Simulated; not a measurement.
# MnSiNi: parallel and opposed starts, part 2 of 2

A self-consistent run ends on one state, which hangs on the start. Several orders of MnSiNi are therefore started and their energies compared.

Plane-wave spin-polarised DFT; first run at PBEsol; each input names its own settings.

So far, largest site moment (μB): step 2 (order 1, typed as ferro ++++++++) 2.62; step 3 (order 2, typed as antiferro +−+−++−−) 2.55; step 4 (order 3, typed as antiferro q=(1/2,0,1/2) +−+−−++−−+−++−+−) 2.65.

## (5) Start 4: antiferro q=(0,1/2,1/2) +−+−−++−+−−+−+−+

Level of this step: PBEsol; plane-wave spin-polarised DFT, collinear, default PAW files, self-consistent single point.

A self-consistent run from these starting moments shows which magnetic state they lead to.

This order needs a doubled cell of 24 atoms.

This run holds the same structure in another cell (a 11.863 → 5.931 Å, b 3.536 → 7.071 Å, c 9.060 → 7.708 Å, α 90.0 → 62.7°, β 49.1 → 90.0°).

Input file input.yaml:

```yaml
crystal:
  lattice:
    - [5.9313922003, 0.0, 0.0]
    - [0.0, 7.07120192, 0.0]
    - [0.0, 3.53560096, 6.8490827704]
  atoms:
    - { symbol: Mn, position: [0.47091221, 0.21089544, 0.32820912], spin: 3.5 }
    - { symbol: Mn, position: [0.47091221, 0.71089544, 0.32820912], spin: -3.5 }
    - { symbol: Mn, position: [0.02908779, 0.71089544, 0.82820912], spin: 3.5 }
    - { symbol: Mn, position: [0.02908779, 0.21089544, 0.82820912], spin: -3.5 }
    - { symbol: Mn, position: [0.97091221, 0.28910456, 0.17179088], spin: -3.5 }
    - { symbol: Mn, position: [0.97091221, 0.78910456, 0.17179088], spin: 3.5 }
    - { symbol: Mn, position: [0.52908779, 0.78910456, 0.67179088], spin: 3.5 }
    - { symbol: Mn, position: [0.52908779, 0.28910456, 0.67179088], spin: -3.5 }
    - { symbol: Si, position: [0.26262302, 0.06062211, 0.12875578] }
    - { symbol: Si, position: [0.26262302, 0.56062211, 0.12875578] }
    - { symbol: Si, position: [0.76262302, 0.93937789, 0.37124422] }
    - { symbol: Si, position: [0.76262302, 0.43937789, 0.37124422] }
    - { symbol: Si, position: [0.73737698, 0.93937789, 0.87124422] }
    - { symbol: Si, position: [0.73737698, 0.43937789, 0.87124422] }
    - { symbol: Si, position: [0.23737698, 0.06062211, 0.62875578] }
    - { symbol: Si, position: [0.23737698, 0.56062211, 0.62875578] }
    - { symbol: Ni, position: [0.64157135, 0.094927215, 0.06014557], spin: 1.0 }
    - { symbol: Ni, position: [0.64157135, 0.594927215, 0.06014557], spin: -1.0 }
    - { symbol: Ni, position: [0.14157135, 0.905072785, 0.43985443], spin: -1.0 }
    - { symbol: Ni, position: [0.14157135, 0.405072785, 0.43985443], spin: 1.0 }
    - { symbol: Ni, position: [0.85842865, 0.094927215, 0.56014557], spin: -1.0 }
    - { symbol: Ni, position: [0.85842865, 0.594927215, 0.56014557], spin: 1.0 }
    - { symbol: Ni, position: [0.35842865, 0.905072785, 0.93985443], spin: -1.0 }
    - { symbol: Ni, position: [0.35842865, 0.405072785, 0.93985443], spin: 1.0 }
magnetization:
  spin_polarized: true
kpoints:
  mp_grid: { grid: [6, 6, 6] }
hamiltonian:
  xc: pbesol
scf:
  occupations: { method: fermi_dirac, width: 0.15 }
  lower_state_search: "off"
checkpoint:
  write: ground.run
  compress: false
  write_wavefunctions: false
  write_every: 100000
```

On the command line:

```console
$ dft run input.yaml --threads 8 --pin off --max-ram 16384MiB --backend cpu --events-out ev --progress --plain --runs-dir out
```

Numbers of over 12 decimals in the logs are rounded to 6 here.

What it wrote:

```text
[...]
Crystal: 24 atoms, lattice volume = 287.265 Å³
Basis set: ecut = 420 eV, 5603 PW (Γ)
Bands: 203, of which v1, the nominal top of the filled ones, is band 148 counted from 1 (147 counted from 0)
Symmetry: 2 space group operations
[...]
k-points: 68 of 216 (time reversal used)
[...]
Starting moments: Σ|m| = 36 μB on 16 of 24 sites
[...]
Free energy (F): -82373.118372 eV
[...]
Internal energy: -82371.771815 eV  (E = F + TS)
E sigma→0 (E₀):  -82372.445094 eV
Entropy (-TS):   -1.346556 eV (-56.107 meV/atom)
Fermi energy:    15.723476 eV
[...]
[key lines of the parts left out:]
SCF converged after 25 iterations
Magnetization: 0.0000 μB (148.0000 up, 148.0000 down)
```

Wall time 4.3 min (8 threads of Arm Neoverse N1, shared host); peak memory 5.7 GiB; 34 min of CPU time.

The run ends antiferromagnetic, with moments up to 2.64 μB; some typed moments fell under 0.15 μB, 47.8 meV an atom above the first run in free energy.

## (6) Order 5, typed as antiferro q=(1/2,1/2,1/2) +−+−+−+−+−+−+−+−

A self-consistent run from these starting moments shows which magnetic state they lead to.

This order needs a doubled cell of 24 atoms.

This run holds the same structure in another cell (a 5.931 → 11.863 Å, b 7.071 → 6.905 Å, c 7.708 → 9.060 Å, α 62.7 → 55.8°, β 90.0 → 49.1°, γ 90.0 → 30.8°).

Input file input.yaml:

```yaml
crystal:
  lattice:
    - [11.8627844006, 0.0, 0.0]
    - [5.9313922003, 3.53560096, 0.0]
    - [5.9313922003, 0.0, 6.8490827704]
  atoms:
    - { symbol: Mn, position: [0.696351545, 0.75, 0.32820912], spin: 3.5 }
    - { symbol: Mn, position: [0.196351545, 0.75, 0.32820912], spin: -3.5 }
    - { symbol: Mn, position: [0.475439335, 0.25, 0.82820912], spin: 3.5 }
    - { symbol: Mn, position: [0.975439335, 0.25, 0.82820912], spin: -3.5 }
    - { symbol: Mn, position: [0.024560665, 0.75, 0.17179088], spin: 3.5 }
    - { symbol: Mn, position: [0.524560665, 0.75, 0.17179088], spin: -3.5 }
    - { symbol: Mn, position: [0.803648455, 0.25, 0.67179088], spin: 3.5 }
    - { symbol: Mn, position: [0.303648455, 0.25, 0.67179088], spin: -3.5 }
    - { symbol: Si, position: [0.94193362, 0.25, 0.12875578] }
    - { symbol: Si, position: [0.44193362, 0.25, 0.12875578] }
    - { symbol: Si, position: [0.0706894, 0.25, 0.37124422] }
    - { symbol: Si, position: [0.5706894, 0.25, 0.37124422] }
    - { symbol: Si, position: [0.55806638, 0.75, 0.87124422] }
    - { symbol: Si, position: [0.05806638, 0.75, 0.87124422] }
    - { symbol: Si, position: [0.4293106, 0.75, 0.62875578] }
    - { symbol: Si, position: [0.9293106, 0.75, 0.62875578] }
    - { symbol: Ni, position: [0.16571289, 0.25, 0.06014557], spin: 1.0 }
    - { symbol: Ni, position: [0.66571289, 0.25, 0.06014557], spin: -1.0 }
    - { symbol: Ni, position: [0.72585846, 0.25, 0.43985443], spin: 1.0 }
    - { symbol: Ni, position: [0.22585846, 0.25, 0.43985443], spin: -1.0 }
    - { symbol: Ni, position: [0.77414154, 0.75, 0.56014557], spin: 1.0 }
    - { symbol: Ni, position: [0.27414154, 0.75, 0.56014557], spin: -1.0 }
    - { symbol: Ni, position: [0.33428711, 0.75, 0.93985443], spin: 1.0 }
    - { symbol: Ni, position: [0.83428711, 0.75, 0.93985443], spin: -1.0 }
magnetization:
  spin_polarized: true
kpoints:
  mp_grid: { grid: [7, 10, 6] }
hamiltonian:
  xc: pbesol
scf:
  occupations: { method: fermi_dirac, width: 0.15 }
  lower_state_search: "off"
checkpoint:
  write: ground.run
  compress: false
  write_wavefunctions: false
  write_every: 100000
```

What it wrote:

```text
[...]
Free energy (F): -82373.036743 eV
[...]
Internal energy: -82371.634066 eV  (E = F + TS)
E sigma→0 (E₀):  -82372.335404 eV
Entropy (-TS):   -1.402677 eV (-58.445 meV/atom)
Fermi energy:    15.729089 eV
[...]
[key lines of the parts left out:]
SCF converged after 22 iterations
Magnetization: 0.0000 μB (148.0000 up, 148.0000 down)
```

Run time: 6.9 min. Hardware: 8 threads; peak memory 11 GiB.

The run ends antiferromagnetic, with moments up to 2.57 μB; some typed moments fell under 0.15 μB, 51.2 meV an atom above the first run in free energy.

## (7) Energies of the orders

Lowest of the starts tried; no proof of the ground state; magnetic atoms are those with over 0.25 μB in the lowest state with moments; «order kept» is no where a typed moment turned over or fell under 0.15 μB. Ranking, by row:

| typed order | final state | order kept | energy over the lowest (meV an atom) | energy (meV a magnetic atom) | largest moment (μB) | net moment (μB a cell) | atoms |
| --- | --- | --- | --- | --- | --- | --- | --- |
| ferro ++++++++ | ferromagnetic | yes | 0 | 0 | 2.624 | 10.94 | 12 |
| antiferro q=(1/2,0,1/2) +-+--++--+-++-+- | antiferromagnetic | no | 33.68 | 101 | 2.646 | 0 | 24 |
| antiferro q=(0,1/2,1/2) +-+--++-+--+-+-+ | antiferromagnetic | no | 47.82 | 143.5 | 2.642 | 0 | 24 |
| antiferro q=(1/2,1/2,1/2) +-+-+-+-+-+-+-+- | antiferromagnetic | no | 51.22 | 153.7 | 2.573 | 0 | 24 |
| antiferro +-+-++-- | antiferromagnetic | no | 59.61 | 178.8 | 2.551 | 0 | 12 |

## (8) Outcome

```json
{"lowest state found": "ferromagnetic (typed ferro ++++++++)", "largest site moment in that state": "2.62 μB", "net moment a cell in that state": "10.9 μB", "next state": "antiferromagnetic, 101 meV a magnetic atom higher"}
```

In words: Of the runs that finished, the ferromagnetic state from the start «ferro ++++++++» lies lowest, with moments up to 2.62 μB, 101 meV a magnetic atom below the next, an antiferromagnetic state. 4 of 5 starts lost or turned typed moments, so their energies belong to the state reached, not the one typed. These are free energies at a smearing of 0.15 eV; extrapolated to zero width the step to the next state is 127 meV a magnetic atom.

Caveats: The k meshes of the cells are not all equivalent, which blurs small differences. Only free energies at a smearing of 0.15 eV are compared; with states at the Fermi level the differences shift at zero width. Only 5 distinct collinear end states were compared; further patterns, canted and longer-period orders are not in the ranking. The cell is a computed entry of a database, at its computed volume; whether it is the phase that this substance takes at low temperature was not checked, so the results belong to this structure alone. The program's own search for lower states was off in the run that this rests on.

[Logs and program files are shortened in this print: banners, set-up blocks, solver, clock and traceback lines can be left out without a mark of their own.]

[Logs are printed without paths, hosts, clocks, repeated set-up lines and the standing remarks that a program may print on its own settings, such as how far it seeks lower states.]

[Hosts, paths, dates, database ids (printed as entryN), source tags and the programs' standing remarks are cut or masked in the printed files.]

[Where a cell is said to come from a database of computed structures, the database is the Materials Project.]
